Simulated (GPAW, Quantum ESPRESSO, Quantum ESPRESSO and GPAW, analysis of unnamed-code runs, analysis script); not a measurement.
# Mg_Al in AlN (P6_3mc): one cell, two programs (Quantum ESPRESSO and GPAW)

Aim: the levels of Mg_Al in AlN (P6_3mc) from two independent programs, on the same model: a cell of 72 host atoms with 1 Al taken out and 1 Mg put in. One script applies the same correction to both.

Calculated with Quantum ESPRESSO and GPAW; two programs on one cell.

### Step 1. Starting point

The cell holds 72 atoms: 35 Al, 36 N and 1 Mg. Cell: a = 9.345 Å, b = 9.345 Å, c = 9.978 Å, α = 90.0°, β = 90.0°, γ = 120.0°. It derives from AlN (space group P6_3mc). Nearest the centre at fractional (0.444, 0.556, 0.500): Mg34 at 0.00 Å, N11 at 1.89 Å, N43 at 1.89 Å, N35 at 1.89 Å, N40 at 1.90 Å, Al9 at 3.08 Å, Al13 at 3.08 Å, Al41 at 3.08 Å.

Structure file:

```xyz
72
Lattice="9.3450 0.0000 0.0000 -4.6725 8.0930 0.0000 0.0000 0.0000 9.9778" Properties=species:S:1:pos:R:3 pbc="T T T"
Al    1.5575    0.8992    2.4901
Al    0.0000    1.7984    4.9845
N     1.5575    0.8992    4.3946
N     0.0000    1.7984    1.9002
Al    1.5575    0.8992    7.4790
Al    0.0000    1.7984    9.9734
N     1.5575    0.8992    9.3835
N     0.0000    1.7984    6.8891
Al    0.0000    3.5969    2.4901
Al   -1.5575    4.4961    4.9845
N     0.0000    3.5969    4.3946
N    -1.5575    4.4961    1.9002
Al    0.0000    3.5969    7.4790
Al   -1.5575    4.4961    9.9734
N     0.0000    3.5969    9.3835
N    -1.5575    4.4961    6.8891
Al   -1.5575    6.2945    2.4901
Al   -3.1150    7.1938    4.9845
N    -1.5575    6.2945    4.3946
N    -3.1150    7.1938    1.9002
Al   -1.5575    6.2945    7.4790
Al   -3.1150    7.1938    9.9734
N    -1.5575    6.2945    9.3835
N    -3.1150    7.1938    6.8891
Al    4.6725    0.8992    2.4901
Al    3.1150    1.7984    4.9845
N     4.6725    0.8992    4.3946
N     3.1150    1.7984    1.9002
Al    4.6725    0.8992    7.4790
Al    3.1150    1.7984    9.9734
N     4.6725    0.8992    9.3835
N     3.1150    1.7984    6.8891
Al    3.1150    3.5969    2.4901
Mg    1.5575    4.4961    4.9845
N     3.1150    3.5969    4.3946
N     1.5575    4.4961    1.9002
Al    3.1150    3.5969    7.4790
Al    1.5575    4.4961    9.9734
N     3.1150    3.5969    9.3835
N     1.5575    4.4961    6.8891
Al    1.5575    6.2945    2.4901
Al    0.0000    7.1938    4.9845
N     1.5575    6.2945    4.3946
N     0.0000    7.1938    1.9002
Al    1.5575    6.2945    7.4790
Al    0.0000    7.1938    9.9734
N     1.5575    6.2945    9.3835
N     0.0000    7.1938    6.8891
Al    7.7875    0.8992    2.4901
Al    6.2300    1.7984    4.9845
N     7.7875    0.8992    4.3946
N     6.2300    1.7984    1.9002
Al    7.7875    0.8992    7.4790
Al    6.2300    1.7984    9.9734
N     7.7875    0.8992    9.3835
N     6.2300    1.7984    6.8891
Al    6.2300    3.5969    2.4901
Al    4.6725    4.4961    4.9845
N     6.2300    3.5969    4.3946
N     4.6725    4.4961    1.9002
Al    6.2300    3.5969    7.4790
Al    4.6725    4.4961    9.9734
N     6.2300    3.5969    9.3835
N     4.6725    4.4961    6.8891
Al    4.6725    6.2945    2.4901
Al    3.1150    7.1938    4.9845
N     4.6725    6.2945    4.3946
N     3.1150    7.1938    1.9002
Al    4.6725    6.2945    7.4790
Al    3.1150    7.1938    9.9734
N     4.6725    6.2945    9.3835
N     3.1150    7.1938    6.8891
```

The host's dielectric constants go in as inputs: (4.51, 4.51, 4.73) along x, y and z for the electrons alone, (8.19, 8.19, 9.69) along x, y and z with the ions, from a response run on this crystal (DFPT, PBEsol, ph.x of Quantum ESPRESSO) at that run's own cell.

The cell's shortest repeat is 9.3 Å.

### Step 2. Quantum ESPRESSO: the charge states

Each charge needs its own total energy at its own relaxed structure. The first state starts from small random displacements of the atoms near the defect, and the others from the structure of a charge already relaxed. A uniform background keeps charged cells neutral.

Method: Quantum ESPRESSO plane-wave DFT, PBEsol, GBRV 1.5 PBEsol potentials. One state in full; the table below says how the others differ.

The input, pw.in:

```
&CONTROL
  calculation = 'relax'
  prefix = 'pwscf'
  outdir = './tmp'
  pseudo_dir = './pseudo'
  tprnfor = .true.
  disk_io = 'low'
  nstep = 70
  forc_conv_thr = 0.00097
  etot_conv_thr = 0.0001
/
&SYSTEM
  ibrav = 0
  nat = 72
  ntyp = 3
  ecutwfc = 40
  ecutrho = 324
  nbnd = 152
  occupations = 'fixed'
  tot_charge = -1
  nosym = .true.
/
&ELECTRONS
  conv_thr = 7d-08
  electron_maxstep = 100
  mixing_beta = 0.5
/
&IONS
  ion_dynamics = 'bfgs'
/
ATOMIC_SPECIES
Al    26.9815 al_pbesol_v1.uspp.F.UPF
N     14.0070 n_pbesol_v1.2.uspp.F.UPF
Mg    24.3050 mg_pbesol_v1.4.uspp.F.UPF
CELL_PARAMETERS angstrom
   9.3449669907   -0.0000000009    0.0000000000
  -4.6724836458    8.0929788935    0.0000000000
   0.0000000000    0.0000000000    9.9778323650
ATOMIC_POSITIONS crystal
Al     0.2222222234    0.1111111100    0.2495607639
Al     0.1151213389    0.2282949665    0.4994266224
[... 6 atom lines left out ...]
Al     0.2187128857    0.4454865717    0.2527463380
[... 1 atom line left out ...]
N      0.2186461331    0.4458058231    0.4376112552
[... 1 atom line left out ...]
Al     0.2270079152    0.4485270930    0.7523065357
[... 12 atom lines left out ...]
Al     0.4432607075    0.2238407443    0.5040221183
[... 7 atom lines left out ...]
Mg     0.4474531479    0.5540270996    0.4962309334
N      0.5548673187    0.4478129406    0.4440042211
N      0.4395821848    0.5503642226    0.1921348390
[... 3 atom lines left out ...]
N      0.4414471222    0.5577686533    0.6931068212
Al     0.5505971505    0.7724372087    0.2508855479
Al     0.4413053489    0.8832694774    0.4975012143
N      0.5529572153    0.7812907310    0.4410370948
[... 28 atom lines left out ...]
N      0.7777777767    0.8888888900    0.6904392361
K_POINTS crystal
1
0.25 0.25 0.25 1.0
```

The input, pp_potential.in:

```
&INPUTPP
  prefix = 'pwscf'
  outdir = './tmp'
  filplot = 'potential.dat'
  plot_num = 11
/
&PLOT
  nfile = 1
  filepp(1) = 'potential.dat'
  iflag = 3
  output_format = 6
  fileout = 'potential.cube'
/
```

Command:

```
$ OMP_NUM_THREADS=1 mpirun -n 8 pw.x -in pw.in > pw.out
$ OMP_NUM_THREADS=1 mpirun -n 8 pp.x -in pp_potential.in > pp_potential.out
```

Output:

```text
[shortened: banners, details of potentials and solvers, and blank lines are left out]
     one sub-group per band group will be used
     scalapack distributed-memory algorithm (size of sub-group:  2*  2 procs)
     bravais-lattice index     =            0
     lattice parameter (alat)  =      17.6594  a.u.
     unit-cell volume          =    5092.3587 (a.u.)^3
     number of atoms/cell      =           72
     number of atomic types    =            3
     number of electrons       =       296.00
     number of Kohn-Sham states=          152
     kinetic-energy cutoff     =      40.0000  Ry
     charge density cutoff     =     324.0000  Ry
     scf convergence threshold =      7.0E-08
     mixing beta               =       0.5000
     number of iterations used =            8  plain     mixing
     energy convergence thresh.=      1.0E-04
     force convergence thresh. =      9.7E-04
     Exchange-correlation= SLA  PW   PSX  PSC
                           (   1   4  10   8   0   0   0)
[...]
total energy              =   -1088.73486165 Ry
     estimated scf accuracy    <          5.2E-09 Ry
     iteration #  6     ecut=    40.00 Ry     beta= 0.50
[...]
k = 0.2500 0.4330 0.2341 ( 21770 PWs)   bands (ev):
   -64.5772 -31.5760 -31.5705 -31.5676  -7.9136  -7.6159  -7.5314  -7.4381
[...]
highest occupied, lowest unoccupied level (ev):     7.0148   12.1001
!    total energy              =   -1088.73486165 Ry
     estimated scf accuracy    <          4.9E-10 Ry
[...]
convergence has been achieved in   6 iterations
     Forces acting on atoms (cartesian axes, Ry/au):
     atom    1 type  1   force =     0.00004757    0.00005088    0.00012114
[...]
Total force =     0.003468     Total SCF correction =     0.000057
[...]
bfgs converged in  10 scf cycles and   9 bfgs steps
[...]
End of BFGS Geometry Optimization
     Final energy             =   -1088.7348616543 Ry
[...]
ATOMIC_POSITIONS (crystal)
Al               0.2220382360        0.1113294753        0.2502046328
[...]
JOB DONE.
```

It took 4.8 min on 8 MPI ranks of Arm Neoverse V1, shared host; peak memory 2.7 GiB; 39 min of CPU time.

The runs, on 8 MPI ranks of Arm Neoverse V1, shared host:

| charge | moment held (μB) | k-points | occupations | outcome | force calls | largest force component (eV/Å) | time |
| --- | --- | --- | --- | --- | --- | --- | --- |
| −1 | no spin | one point at (¼, ¼, ¼) | fixed | converged | 10 | 0.021 | 4.8 min |
| 0 | 1 | one point at (¼, ¼, ¼) | fixed | converged | 8 | 0.021 | 11 min |

### Step 3. GPAW: the charge states

Each charge needs its own total energy at its own relaxed structure. GPAW starts from the structures that Quantum ESPRESSO relaxed in the same cell. A uniform background keeps charged cells neutral.

Method: GPAW plane-wave PAW DFT, PBEsol. One state in full; the table below says how the others differ.

The input, run.py:

```python
import numpy as np
from ase.io import read, write
from ase.parallel import parprint, world
from gpaw import GPAW, PW
from gpaw import setup_paths
from ase.optimize import BFGS

setup_paths.insert(0, '.')
atoms = read('POSCAR')
calc = GPAW(mode=PW(550),
            xc='PBEsol',
            kpts=[[0.25, 0.25, 0.25]],
            charge=-1,
            occupations={'name': 'fermi-dirac', 'width': 0.001},
            nbands=156,
            convergence={'density': 1e-05, 'forces': 0.001},
            maxiter=150,
            symmetry='off',
            txt='gpaw.txt')
atoms.calc = calc
opt = BFGS(atoms, trajectory='relax.traj', logfile='-')
done = opt.run(fmax=0.025, steps=80)
parprint('Converged:', done)
energy = atoms.get_potential_energy()
forces = atoms.get_forces()
parprint(f'Energy: {energy:.6f} eV, largest force {np.linalg.norm(forces, axis=1).max():.4f} eV/A')
calc.write('gs.gpw')
write('final.xyz', atoms)
for s in range(calc.get_number_of_spins()):
    parprint('Levels (eV), spin', s, calc.get_eigenvalues(kpt=0, spin=s)[-16:].round(3))
field = calc.get_electrostatic_potential()
if world.rank == 0:
    np.save('potential.npy', field)
field = calc.get_pseudo_density()
if world.rank == 0:
    np.save('density.npy', field)
```

The input, POSCAR:

```
Al N  Al N  Al N  Al N  Al N  Al N  Al N  Al N  Al Mg N  Al N  Al N  Al N  Al N  Al N  Al N  Al N  Al N  Al N 
 1.0000000000000000
     9.3449669903622752   -0.0000000007526565    0.0000000000000000
    -4.6724836453524281    8.0929788937138198    0.0000000000000000
    -0.0000000000000000   -0.0000000000000000    9.9778323648025804
 Al  N   Al  N   Al  N   Al  N   Al  N   Al  N   Al  N   Al  N   Al  Mg  N   Al  N   Al  N   Al  N   Al  N   Al  N   Al  N   Al  N   Al  N   Al  N  
   2   2   2   2   2   2   2   2   2   2   2   2   2   2   2   2   1   1   2   2   2   2   2   2   2   2   2   2   2   2   2   2   2   2   2   2   2
Direct
  0.2220382360208368  0.1113294752900873  0.2502046328375192
  0.1104285280867641  0.2237153014063057  0.4992041512697841
[... 6 atom lines left out ...]
  0.2204990540867261  0.4437270541760288  0.2502985652550382
[... 1 atom line left out ...]
  0.2074502794846867  0.4378349550745498  0.4363433847246431
[... 1 atom line left out ...]
  0.2231994453478222  0.4453210389414201  0.7509718443299941
[... 19 atom lines left out ...]
  0.5558860464935400  0.4434998846210878  0.2503087549290769
  0.4442713313424703  0.5558976443563087  0.4986267367564859
  0.5621451568065442  0.4378332436116061  0.4363575059736040
  0.4442880304598565  0.5551064032977134  0.1902981793957574
  0.5551158731352054  0.4451143767876567  0.7509765579872962
[... 2 atom lines left out ...]
  0.4447193429412316  0.5556494969156318  0.7035778626129108
  0.5558046317900736  0.7789259123697798  0.2503366000943088
[... 1 atom line left out ...]
  0.5624425840281047  0.7925843858219356  0.4363367375386078
[... 1 atom line left out ...]
  0.5550261465879744  0.7770753125625941  0.7509583836033619
[... 26 atom lines left out ...]
  0.7780360518543548  0.8892580856655690  0.6909453448993133
```

Command:

```
$ gpaw-setup -f PBEsol Al Mg N
$ OMP_NUM_THREADS=1 mpirun -n 8 gpaw python run.py > stdout
```

Output:

```text
[shortened: banners, details of potentials and solvers, and blank lines are left out]
Input parameters:
  mode=PW(ecut=550.0),
  charge=-1,
  convergence={'density': 1e-05, 'forces': 0.001},
  kpts=KPoints(kpts=array([[0.25, 0.25, 0.25]])),
  maxiter=150,
  nbands=156,
  occupations=Occupations(name='fermi-dirac', width=0.001),
  symmetry=Symmetry(point_group=False, time_reversal=False),
  xc=XC(name='PBEsol')
Atoms  # Å, Bohr magnetons
|    | symbol |         x |        y |        z |    initial magnetic moments |
|  0 |     Al |  1.554755 | 0.900987 | 2.496500 | ( 0.0000,  0.0000,  0.0000) |
[...]
Unit cell  # Å
| periodic |         x |         y |        z |  lengths |     angles |
|      yes |  9.344967 | -0.000000 | 0.000000 | 9.344967 |  90.000000 |
|      yes | -4.672484 |  8.092979 | 0.000000 | 9.344967 |  90.000000 |
|      yes | -0.000000 | -0.000000 | 9.977832 | 9.977832 | 120.000001 |
Number of symmetries: 1
[...]
SCF iterations
|iter     | |      energy | eigst |  dens |force |
|iter:   1| | -539.977288c| -5.47 |       |      |
|iter:   2| | -539.977281c| -6.66 | -3.90 |      |
|iter:   3| | -539.977254c| -6.63 | -3.97 |      |
|iter:   4| | -539.977250c| -6.89 | -4.37 |      |
|iter:   5| | -539.977250c| -7.74c| -4.98 |      |
|iter:   6| | -539.977250c| -8.07c| -5.33c|-1.94 |
|iter:   7| | -539.977250c| -8.42c| -5.94c|-3.55c|
Converged in 7 steps
[...]
Energy contributions relative to reference atoms: (reference = -289227.079002)
Energy contributions:
  Kinetic:         591.208162
  Coulomb:        -480.787098
  Zero:             -1.891522
  External:          0.000000
  Xc:             -648.506791
  Entropy:          -0.000000
[...]
Free energy:    -539.977250
  Extrapolated:   -539.977250
[...]
Fermi level: 6.878
[...]
| band index |      eig [eV] | occ [0-2] |
|          0 |       -65.671 |     2.000 |
[...]
Gap: 5.066 eV
[...]
Forces  # eV/Ang
|        x |        y |        z |
|  0.00145 |  0.00246 |  0.00088 |  # Al   0
[key lines of the parts left out:]
dipole moment: (-2.711957, -3.882167, 145.423499)  # |e|*Ang
```

Hardware: 8 MPI ranks.

The runs, on 8 MPI ranks of Arm Neoverse V1, shared host:

| charge | moment held (μB) | k-points | occupations | outcome | force calls | largest force component (eV/Å) |
| --- | --- | --- | --- | --- | --- | --- |
| −1 | no spin | one point at (¼, ¼, ¼) | 0.001 eV wide | converged | 2 | 0.022 |
| 0 | 1 | one point at (¼, ¼, ¼) | 0.001 eV wide | converged | 3 | 0.0095 |

### Step 4. Corrections

A charged cell interacts with its periodic copies and the background. The energy of a point charge, screened by the host's static dielectric constant, removes the leading part. The potential at far atoms (Gaussian weight of 0.7 Å), less the host's and less the model's, gives a shift, which enters times the charge. Each program has its own host run, band edges and elemental references.

Quantum ESPRESSO, by state, in eV:

| charge | moment (μB) | energy over the host, electrons at the valence top | point-charge term | shift at far sites | its spread | correction |
| --- | --- | --- | --- | --- | --- | --- |
| −1 | 0 | -1608.13 | 0.261 | 0.005 | 0.020 | 0.256 |
| 0 | 1 | -1608.10 | 0.000 | -0.054 | 0.031 | 0.000 |

GPAW, by state, in eV:

| charge | moment (μB) | energy over the host, electrons at the valence top | point-charge term | shift at far sites | its spread | correction |
| --- | --- | --- | --- | --- | --- | --- |
| −1 | 0 | 5.699 | 0.261 | -0.035 | 0.020 | 0.296 |
| 0 | 1 | 5.764 | 0.000 | -0.094 | 0.031 | 0.000 |

### Step 5. Side by side

Gap and levels in eV, each from its own valence top; in brackets without the correction:

| program | gap | (0/−1) |
| --- | --- | --- |
| Quantum ESPRESSO | 4.075 | 0.226 (-0.030) |
| GPAW | 4.046 | 0.231 (-0.065) |

Formation energies in eV, Fermi level at the valence top, the exchanged atoms taken from or given to their elements:

| charge | Quantum ESPRESSO | GPAW | difference |
| --- | --- | --- | --- |
| 0 | 3.521 | 3.504 | -0.017 |
| −1 | 3.747 | 3.734 | -0.013 |

### Step 6. Summary of results

| Property | Result |
| --- | --- |
| difference in the gap | 0.029 eV |
| largest difference in a level | 0.005 eV |
| largest difference in a formation energy | 0.017 eV |

In words: The corrected levels differ by at most 0.005 eV, the gaps by 0.029 eV and the formation energies by 0.017 eV. Quantum ESPRESSO gives (0/−1) at 0.23 eV from the valence top, in doubt (see the remarks), in a gap of 4.08 eV (charges −1 to 0 were run). GPAW gives (0/−1) at 0.23 eV from the valence top, in doubt (see the remarks), in a gap of 4.05 eV (charges −1 to 0 were run). From the first structures the second relaxations gained under 0.001 eV. The remarks that follow take the numbers of Quantum ESPRESSO. (0/−1) stands at 0.23 eV corrected and at 0.02 eV with the shift of the neutral cell alone; the second value is within 0.25 eV of a band edge or past it. The correction assumes a bound carrier. At this k-point the host supercell misses the unit cell's energy on a dense mesh by 0.016 eV an atom, so the levels may move on a mesh. At charge 0 the lowest empty level stands within 0.1 eV of the host's valence top or under it, so that hole isn't clearly bound. Under Al-rich conditions the lowest formation energy of the charges run is negative for Fermi levels from 3.75 to 4.08 eV. Under N-rich conditions the lowest formation energy of the charges run is negative for Fermi levels from 0.76 to 4.08 eV. The foreign element is taken from its own standard phase; compounds that it forms with the host's elements would lower its chemical potential, for oxides and fluorides by several eV, and raise these energies as much. Where the chemical potentials rest on the N2 molecule, as in the limit rich in that element, it is taken at 0 K, with no correction of the binding and no zero-point energy. Core time for the states listed: 2.2 h with Quantum ESPRESSO, the first from displaced ideal sites and the others chained to it, on shared hosts. Agreement tests the programs, not the model: both share the functional, the cell, the sampling and the correction. What this leaves open: one k-point off the zone centre stands for the whole zone; PBEsol makes the gap too small and tends to spread out bound carriers.

[Logs are printed without paths, hosts, clocks, repeated set-up lines and the standing remarks that a program may print on its own settings, such as how far it seeks lower states.]

[Hosts, paths, dates, database ids (printed as entryN), source tags and the programs' standing remarks are cut or masked in the printed files.]

[Where a table of states has a column of steps, it counts the stored structures, which are thinned; the runs took as many ionic steps or more.]

[For some hosts the program warned that the k-mesh of the response run may be too coarse for force constants and the static dielectric constant; such warnings are not shown here.]

[This study's Quantum ESPRESSO runs used version 7.5.]
